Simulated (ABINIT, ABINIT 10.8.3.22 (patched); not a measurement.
## A GW run on InP (F-43m) in ABINIT, with inputs changed

Aim: change inputs of a GW run on InP (F-43m) and see what moves.

Calculated with ABINIT 10.8.3.22 (patched build); LDA and many-body steps on it, plane waves.

The database entry behind the starting cell differs from later determinations by our own check (0.1 to 0.3 % short, probably kX units), so it need not match the best structure at ambient conditions.

## Step 1: Starting point

The structure is cubic, space group F-43m (No. 216). The conventional cell has a = 5.861 Å, b = 5.861 Å, c = 5.861 Å, α = 90.00°, β = 90.00°, γ = 90.00°. Nearest to In lie 4 P at 2.54 Å. Nearest to P lie 4 In at 2.54 Å. Farther neighbours are not listed.

Coordinates:

```cif
data_structure
_symmetry_space_group_name_H-M 'P 1'
_symmetry_Int_Tables_number 1
_cell_length_a 4.1444
_cell_length_b 4.1444
_cell_length_c 4.1444
_cell_angle_alpha 60.000
_cell_angle_beta 60.000
_cell_angle_gamma 60.000
_cell_volume 50.33
loop_
_atom_site_label
_atom_site_type_symbol
_atom_site_fract_x
_atom_site_fract_y
_atom_site_fract_z
_atom_site_occupancy
In1 In 0.00000 0.00000 0.00000 1
P2 P 0.25000 0.25000 0.25000 1
```

The cell and positions come from the Crystallography Open Database and are kept as given unless a step says otherwise.

## Step 2: Screening, 4×4×4 mesh, 47 bands, screening to 122.5 eV

This step: ABINIT 10.8.3.22 (patched build); RPA screening on LDA, plane waves, norm-conserving pseudopotentials.

The RPA dielectric matrix is built and inverted for each q.

The input, run.abi:

```
acell 3*1.0 Angstrom
rprim 
  0.000000000000 2.930500000000 2.930500000000
  2.930500000000 -0.000000000000 2.930500000000
  2.930500000000 2.930500000000 0.000000000000
ntypat 2
znucl 49 15
natom 2
typat 1 2
xred 
  0.000000000000 0.000000000000 0.000000000000
  0.250000000000 0.250000000000 0.250000000000
pp_dirpath "pseudos"
pseudos "In.upf, P.upf"
ecut 31
ngkpt 4 4 4
nshiftk 1
shiftk 0 0 0
kptopt 1
chksymbreak 0
istwfk *1
occopt 1
irdwfk 1
optdriver 3
nband 47
ecuteps 4.5
inclvkb 2
awtr 1
symchi 1
indata_prefix "in"
outdata_prefix "out"
tmpdata_prefix "tmp"
```

On the command line:

```bash
> abinit run.abi > log
```

The program printed:

```text
.Version 10.8.3.22 of ABINIT. v10.8.2 released Aug 2026.

 Symmetries : space group F-4 3 m (#216); Bravais cF (face-center cubic)
[... echo of the input left out ...]
== DATASET  1 ==================================================================
-   mpi_nproc: 1, omp_nthreads: -1 (-1 if OMP is not activated)

--- !DatasetInfo
iteration_state: {dtset: 1, }
dimensions: {natom: 2, nkpt: 8, mband: 47, nsppol: 1, nspinor: 1, nspden: 1, mpw: 2826, }
cutoff_energies: {ecut:  31.0, pawecutdg:  -1.0, }
electrons: {nelect:   1.80000000E+01, charge:   0.00000000E+00, occopt:   1.00000000E+00, tsmear:   1.00000000E-02, }

 SCREENING: Calculation of the susceptibility and dielectric matrices

 Based on a program developped by R.W. Godby, V. Olevano, G. Onida, and L. Reining.
 Incorporated in ABINIT by V. Olevano, G.-M. Rignanese, and M. Torrent.
.Using double precision arithmetic ; gwpc =  8

[... cell and pseudopotentials left out ...]
--------------------------------------------------------------------------------

 ==== K-mesh for the wavefunctions ====
 Number of points in the irreducible wedge :     8
[... list of points left out ...]
 Together with 24 symmetry operations and time-reversal symmetry
 yields    64 points in the full Brillouin Zone.

 ==== Q-mesh for the screening function ====
 Number of points in the irreducible wedge :     8
[... list of points left out ...]
 Together with 24 symmetry operations and time-reversal symmetry
 yields    64 points in the full Brillouin Zone.

 setmesh: FFT mesh size selected  =    27x   27x   27
          total number of points  =        19683

 vcoul_init : cutoff-mode = AUXILIARY_FUNCTION
 q-points for optical limit:   1
     1)      0.000010    0.000020    0.000030

- screening: taking advantage of time-reversal symmetry
- Maximum band index for partially occupied states nbvw = 9
- Remaining bands to be divided among processors   nbcw = 38
- Number of bands treated by each node ~38

 Number of electrons calculated from density =   18.0000; Expected =   18.0000
 average of density, n =  0.052993
 r_s =    1.6516
 omega_plasma =   22.2058 [eV]

 calculating chi0 at frequencies [eV] :
  1    0.000000E+00    0.000000E+00
  2    0.000000E+00    2.220578E+01

--------------------------------------------------------------------------------
  q-point number  1        q = ( 0.000000, 0.000000, 0.000000) [r.l.u.]
--------------------------------------------------------------------------------
[... chi0 elements left out ...]
 For q-point:  0.000010 0.000020 0.000030
  dielectric constant = 105.0358
  dielectric constant without local fields = 111.7082

  Average fulfillment of the sum rule on Im[epsilon] for q-point    1 :     50.74  [%]
[... wings left out ...]
  q-point number  2        q = ( 0.250000, 0.000000, 0.000000) [r.l.u.]
--------------------------------------------------------------------------------
[... chi0 elements left out ...]
  Average fulfillment of the sum rule on Im[epsilon] for q-point    2 :     73.04  [%]

 [... 6 further q-points ...]
```

Wall time 27 s (1 MPI rank of Intel Xeon Platinum 8259CL at 2.50GHz (Skylake/Cascade Lake), shared host); peak memory 0.2 GiB.

This step gave:

```yaml
eps_infinity_with_local_fields_on_this_mesh_along_the_program_s_q_direction: 105.0
the_same_without_local_fields: 111.7
plasma_frequency: 22.21 eV
plane_waves_in_the_screening_matrix: 169
```

Local fields lower ε∞ by 6 %. The value itself is an artefact of the mesh, where one narrow direct gap carries too much weight.

## Step 3: Base

The self-energy is evaluated for the states that the input lists, and the levels follow from it, in one-shot runs by the linearised quasiparticle equation.

This step: G0W0 on LDA, plane waves, norm-conserving pseudopotentials.

run.abi: that of step 2 with these lines changed.

```diff
@@ -23,8 +23,15 @@
 irdwfk 1
-optdriver 3
+optdriver 4
 nband 47
+gwcalctyp 0
+ecutsigx 31
+symsigma 1
+nkptgw 1
+kptgw 
+  0.0000000000 0.0000000000 0.0000000000
+bdgw 
+  7 13
 ecuteps 4.5
-inclvkb 2
-awtr 1
-symchi 1
+irdscr 1
+ppmodel 1
 indata_prefix "in"
```

On the command line:

```bash
> abinit run.abi > log
```

The program printed:

```text
.Version 10.8.3.22 of ABINIT. v10.8.2 released Aug 2026.

 Symmetries : space group F-4 3 m (#216); Bravais cF (face-center cubic)
[... echo of the input left out ...]
== DATASET  1 ==================================================================
-   mpi_nproc: 1, omp_nthreads: -1 (-1 if OMP is not activated)

--- !DatasetInfo
iteration_state: {dtset: 1, }
dimensions: {natom: 2, nkpt: 8, mband: 47, nsppol: 1, nspinor: 1, nspden: 1, mpw: 2826, }
cutoff_energies: {ecut:  31.0, pawecutdg:  -1.0, }
electrons: {nelect:   1.80000000E+01, charge:   0.00000000E+00, occopt:   1.00000000E+00, tsmear:   1.00000000E-02, }

 SIGMA: Calculation of the GW corrections

 Based on a program developped by R.W. Godby, V. Olevano, G. Onida, and L. Reining.
 Incorporated in ABINIT by V. Olevano, G.-M. Rignanese, and M. Torrent.
.Using double precision arithmetic ; gwpc =  8

[... cell and pseudopotentials left out ...]
--------------------------------------------------------------------------------

 ==== K-mesh for the wavefunctions ====
 Number of points in the irreducible wedge :     8
[... list of points left out ...]
 Together with 24 symmetry operations and time-reversal symmetry
 yields    64 points in the full Brillouin Zone.

 ==== Q-mesh for screening function ====
 Number of points in the irreducible wedge :     8
[... list of points left out ...]
 Together with 24 symmetry operations and time-reversal symmetry
 yields    64 points in the full Brillouin Zone.

 vcoul_init : cutoff-mode = AUXILIARY_FUNCTION
 q-points for optical limit:   1
     1)      0.000010    0.000020    0.000030
 setmesh: FFT mesh size selected  =    40x   40x   40
          total number of points  =        64000

 Number of electrons calculated from density =   18.0000; Expected =   18.0000
 average of density, n =  0.052993
 r_s =    1.6516
 omega_plasma =   22.2058 [eV]

 === KS Band Gaps ===
  >>>> For spin  1
   Minimum direct gap =   0.4832 [eV], located at k-point      :   0.0000  0.0000  0.0000
   Fundamental gap    =   0.4832 [eV], Top of valence bands at :   0.0000  0.0000  0.0000
                                       Bottom of conduction at :   0.0000  0.0000  0.0000
 SIGMA fundamental parameters:
 PLASMON POLE MODEL  1
 number of plane-waves for SigmaX                 2741
 number of plane-waves for SigmaC and W            169
 number of plane-waves for wavefunctions          2741
 number of bands                                    47
 number of independent spin polarizations            1
 number of spinorial components                      1
 number of k-points in IBZ                           8
 number of q-points in IBZ                           8
 number of symmetry operations                      24
 number of k-points in BZ                           64
 number of q-points in BZ                           64
 number of frequencies for dSigma/dE                 9
 frequency step for dSigma/dE [eV]                0.25
 number of omega for Sigma on real axis              0
 max omega for Sigma on real axis  [eV]           0.00
 zcut for avoiding poles [eV]                     0.10

 EPSILON^-1 parameters (SCR file):
 dimension of the eps^-1 matrix on file            169
 dimension of the eps^-1 matrix used               169
 number of plane-waves for wavefunctions          2741
 number of bands                                    47
 number of q-points in IBZ                           8
 number of frequencies                               2
 number of real frequencies                          1
 number of imag frequencies                          1

 matrix elements of self-energy operator (all in [eV])

 Perturbative Calculation

--- !SelfEnergy_ee
iteration_state: {dtset: 1, }
kpoint     : [   0.000,    0.000,    0.000, ]
spin       : 1
KS_gap     :    0.483
QP_gap     :    0.947
Delta_QP_KS:    0.464
data: !SigmaeeData |
     Band     E0 <VxcDFT>   SigX SigC(E0)      Z dSigC/dE  Sig(E)    E-E0       E
        7   4.304 -12.469 -14.141   1.632   0.772  -0.295 -12.500  -0.031   4.273
        8   4.304 -12.469 -14.141   1.632   0.772  -0.295 -12.500  -0.031   4.273
        9   4.304 -12.469 -14.141   1.632   0.772  -0.295 -12.500  -0.031   4.273
       10   4.788 -11.577  -7.635  -3.391   0.785  -0.274 -11.144   0.433   5.220
       11   8.264 -10.509  -6.421  -3.655   0.790  -0.266 -10.167   0.342   8.607
       12   8.264 -10.509  -6.421  -3.655   0.790  -0.266 -10.167   0.342   8.607
       13   8.264 -10.509  -6.421  -3.655   0.790  -0.266 -10.167   0.342   8.607

== END DATASET(S) ==============================================================
================================================================================

 -outvars: echo values of variables after computation  --------
           etotal      0.0000000000E+00
            nband          47
             nkpt           8
          spgroup         216
 [... the other variables as echoed above ...]

 Calculation completed.
```

It took 7.6 s on 1 MPI rank; peak memory 0.21 GiB.

This step gave:

* G0W0 gap on the points computed: 0.9470 eV
* starting gap on the mesh: 0.4833 eV
* k of the valence top: 0, 0, 0
* k of the conduction bottom: 0, 0, 0
* Z at the valence top: 0.772
* Z at the conduction bottom: 0.785
* least direct G0W0 gap on the computed points: 0.9470 eV

The gap on the mesh goes from 0.48 eV to 0.95 eV, a correction of +0.46 eV.

## Step 4: Coulomb singularity

run.abi: that of step 3 with these lines changed.

```diff
@@ -36,2 +36,3 @@
 ppmodel 1
+gw_icutcoul 0
 indata_prefix "in"
```

On the command line:

```bash
> abinit run.abi > log
```

The program printed:

```text
.Version 10.8.3.22 of ABINIT. v10.8.2 released Aug 2026.

 Symmetries : space group F-4 3 m (#216); Bravais cF (face-center cubic)
[... echo of the input left out ...]
== DATASET  1 ==================================================================
-   mpi_nproc: 1, omp_nthreads: -1 (-1 if OMP is not activated)

--- !DatasetInfo
iteration_state: {dtset: 1, }
dimensions: {natom: 2, nkpt: 8, mband: 47, nsppol: 1, nspinor: 1, nspden: 1, mpw: 2826, }
cutoff_energies: {ecut:  31.0, pawecutdg:  -1.0, }
electrons: {nelect:   1.80000000E+01, charge:   0.00000000E+00, occopt:   1.00000000E+00, tsmear:   1.00000000E-02, }

 SIGMA: Calculation of the GW corrections

 Based on a program developped by R.W. Godby, V. Olevano, G. Onida, and L. Reining.
 Incorporated in ABINIT by V. Olevano, G.-M. Rignanese, and M. Torrent.
.Using double precision arithmetic ; gwpc =  8

[... cell and pseudopotentials left out ...]
--------------------------------------------------------------------------------

 ==== K-mesh for the wavefunctions ====
 Number of points in the irreducible wedge :     8
[... list of points left out ...]
 Together with 24 symmetry operations and time-reversal symmetry
 yields    64 points in the full Brillouin Zone.

 ==== Q-mesh for screening function ====
 Number of points in the irreducible wedge :     8
[... list of points left out ...]
 Together with 24 symmetry operations and time-reversal symmetry
 yields    64 points in the full Brillouin Zone.

 === Spherical cutoff ===

  Cutoff radius .........    17.3133 [Bohr]
  Volume of the sphere ..   21738.61 [Bohr^3]
 q-points for optical limit:   1
     1)      0.000010    0.000020    0.000030
 setmesh: FFT mesh size selected  =    40x   40x   40
          total number of points  =        64000

[...]
number of q-points in BZ                           64
 number of frequencies for dSigma/dE                 9
 frequency step for dSigma/dE [eV]                0.25
 number of omega for Sigma on real axis              0
 max omega for Sigma on real axis  [eV]           0.00
 zcut for avoiding poles [eV]                     0.10

 EPSILON^-1 parameters (SCR file):
 dimension of the eps^-1 matrix on file            169
 dimension of the eps^-1 matrix used               169
 number of plane-waves for wavefunctions          2741
 number of bands                                    47
 number of q-points in IBZ                           8
 number of frequencies                               2
 number of real frequencies                          1
 number of imag frequencies                          1

 matrix elements of self-energy operator (all in [eV])

 Perturbative Calculation

--- !SelfEnergy_ee
iteration_state: {dtset: 1, }
kpoint     : [   0.000,    0.000,    0.000, ]
spin       : 1
KS_gap     :    0.483
QP_gap     :    0.933
Delta_QP_KS:    0.450
data: !SigmaeeData |
     Band     E0 <VxcDFT>   SigX SigC(E0)      Z dSigC/dE  Sig(E)    E-E0       E
        7   4.304 -12.469 -14.157   1.647   0.778  -0.286 -12.502  -0.032   4.272
        8   4.304 -12.469 -14.157   1.647   0.778  -0.286 -12.502  -0.032   4.272
        9   4.304 -12.469 -14.157   1.647   0.778  -0.286 -12.502  -0.032   4.272
       10   4.788 -11.577  -7.687  -3.361   0.789  -0.267 -11.160   0.417   5.205
       11   8.264 -10.509  -6.453  -3.650   0.792  -0.263 -10.188   0.322   8.586
       12   8.264 -10.509  -6.453  -3.650   0.792  -0.263 -10.188   0.322   8.586
       13   8.264 -10.509  -6.453  -3.650   0.792  -0.263 -10.188   0.322   8.586

== END DATASET(S) ==============================================================
================================================================================

 -outvars: echo values of variables after computation  --------
           etotal      0.0000000000E+00
            nband          47
             nkpt           8
          spgroup         216
 [... the other variables as echoed above ...]

 Calculation completed.
```

The job ended after 7.4 s (1 MPI rank; peak memory 0.21 GiB).

This step gave:

* G0W0 gap on the points computed: 0.9330 eV
* starting gap on the mesh: 0.4833 eV
* k of the valence top: 0, 0, 0
* k of the conduction bottom: 0, 0, 0
* Z at the valence top: 0.778
* Z at the conduction bottom: 0.789
* least direct G0W0 gap on the computed points: 0.9330 eV

Against G0W0 in ABINIT (4×4×4 mesh, 47 bands, screening to 122.5 eV, Godby-Needs plasmon pole), the gap moves by −0.014 eV.

## Step 5: The runs together

Times are wall times on 1 MPI rank of Intel Xeon Platinum 8259CL at 2.50GHz (Skylake/Cascade Lake), shared host, good to a factor of about two. A run's time includes the screening step that it read.

```
                run   mesh  bands  screening cutoff (eV)  DFT gap (eV)  gap on the mesh (eV)  direct (eV)  ε∞ used  time
               base  4×4×4     47                  122.5         0.483                 0.947        0.947   105.04  34 s
Coulomb singularity  4×4×4     47                  122.5         0.483                 0.933        0.933   105.04  34 s
```

## Step 6: Summary of results

- base: 0.947 eV
- Coulomb singularity: 0.933 eV
- known limits: not at the basis limit; exchange with frozen shells missing; screening runs away on this mesh; no spin-orbit coupling; coarse k mesh

What this shows: Coulomb singularity: −0.014 eV against base (keys changed: gw_icutcoul). Bands and cutoff are finite, so the gap is not at the basis limit. The miss can reach some tenths of an eV and take either sign; the mesh is an error of its own. In the G0W0 runs levels were corrected at 1 k point alone, so a gap called «on the mesh» is the least over those, and an edge elsewhere would be missed. The 4×4×4 mesh is coarse for this cell, which bears on the long-range parts of exchange and screening. The norm-conserving file of at least one element keeps a d shell over frozen s and p shells of the same row. Exchange with those shells is missing from the self-energy, an error of 0.3 to 0.9 eV in cases checked, whose sign depends on which edge lies on those atoms. On this mesh the RPA ε∞ passes 90, more than nearly any semiconductor shows; a coarse mesh does this where one point with a narrow direct gap carries much weight. The screening is then too strong, and the G0W0 gap should not be taken as the material's. The many-body steps are scalar-relativistic: spin-orbit coupling is not in them.

[Paths, hosts, dates, memory and timing lines, banners, echoed tables and standing remarks are left out of the program output.]

[Logs are printed without paths, hosts, clocks, repeated set-up lines and the standing remarks that a program may print on its own settings, such as how far it seeks lower states.]

[Runs of the session that timed out or met a known fault of the program may be left out.]

[Hosts, paths, dates, database ids (printed as entryN), source tags and the programs' standing remarks are cut or masked in the printed files.]

[G0W0 gaps are taken among the corrected bands and points alone; a level outside them can change the order at an edge.]

[Where the unnamed code stands beside ABINIT at settings called matched, ABINIT's density can come from a denser mesh and the files from another edition; pairs whose starting gaps differed by over 0.03 eV were left out, so agreement reads better than it is.]
